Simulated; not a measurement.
## HfC (Fm-3m): energy less the reference against strain, fitted and tested on a withheld row

The database entry behind the starting cell differs from later determinations by our own check (about 0.2 % long), so it need not match the best structure at ambient conditions.

System: HfC (Fm-3m), 1 C and 1 Hf in the cell. From the study “HfC (Fm-3m): modes against biaxial strain in the (001) plane”.

Method: DFT PBEsol, scalar-relativistic, plane waves, PAW; PAW set soft_1. Settings shared by all rows: cutoff 420 eV, 16×16×16 k-mesh. Spin-orbit coupling is left out, which can matter for the heavy elements here. The PAW files were made for PBE; the program adapts parts of them to the functional of the run, but their partial waves stay those of PBE, an approximation that was not tested in this session. Only the zone centre was solved, so an instability at another wavevector cannot show here.

Stress is positive in compression; energies are extrapolated to zero smearing, and E0 is that at rest; the edges not held and the atoms are relaxed in each cell; all runs use 16×16×16 k points and Methfessel-Paxton smearing of 0.2 eV.

The table, with one value held back:

| strain (%) | energy less the reference (meV/atom) |
| --- | --- |
| -4 | 84.06 |
| -3 | ? |
| -2 | 19.45 |
| -1 | 4.68 |
| 0 | 0.00 |
| 1 | 4.38 |
| 2 | 17.02 |
| 3 | 37.16 |
| 4 | 64.06 |

What energy less the reference should the row at strain = -3 % hold? Fit a suitable law to the other rows.

**Law.** Counted from rest, the energy starts with the square of the strain, and a cubic term holds the first anharmonic part. In symbols, E = c2 x² + c3 x³, x in %, with energy less the reference in meV/atom.

**Fit.** Least squares on 7 rows gives c2 = 4.6211 and c3 = -0.15682.

| strain (%) | computed | fit | computed − fit |
| --- | --- | --- | --- |
| -4 | 84.06 | 83.974 | 0.086 |
| -2 | 19.45 | 19.739 | -0.289 |
| -1 | 4.68 | 4.778 | -0.098 |
| 1 | 4.38 | 4.464 | -0.084 |
| 2 | 17.02 | 17.230 | -0.210 |
| 3 | 37.16 | 37.356 | -0.196 |
| 4 | 64.06 | 63.901 | 0.159 |

The cubic term is negative, so stretching costs less than compression of the same size.

**Prediction.** At strain = -3 % the law predicts 45.824 meV/atom. The computed value is 45.48 meV/atom, 0.344 below the prediction. The row lies between fitted rows, so this is an interpolation. The miss is 2 times the rms residual of the fit, 0.175.

Measured cost of this study's runs, whether or not they are used above (PBEsol, HfC, 2 atoms, k-mesh 16×16×16, cutoff 420 eV), all on 4 threads of Intel Xeon at 2.50GHz (Skylake/Cascade Lake), shared host:

| run | runs | wall time |
| --- | --- | --- |
| cell relaxation | 10 | 16 to 60 s each |
| DFPT phonons | 9 | 41 s to 2 min each |

[Hosts, paths, dates, database ids (printed as entryN), source tags and the programs' standing remarks are cut or masked in the printed files.]
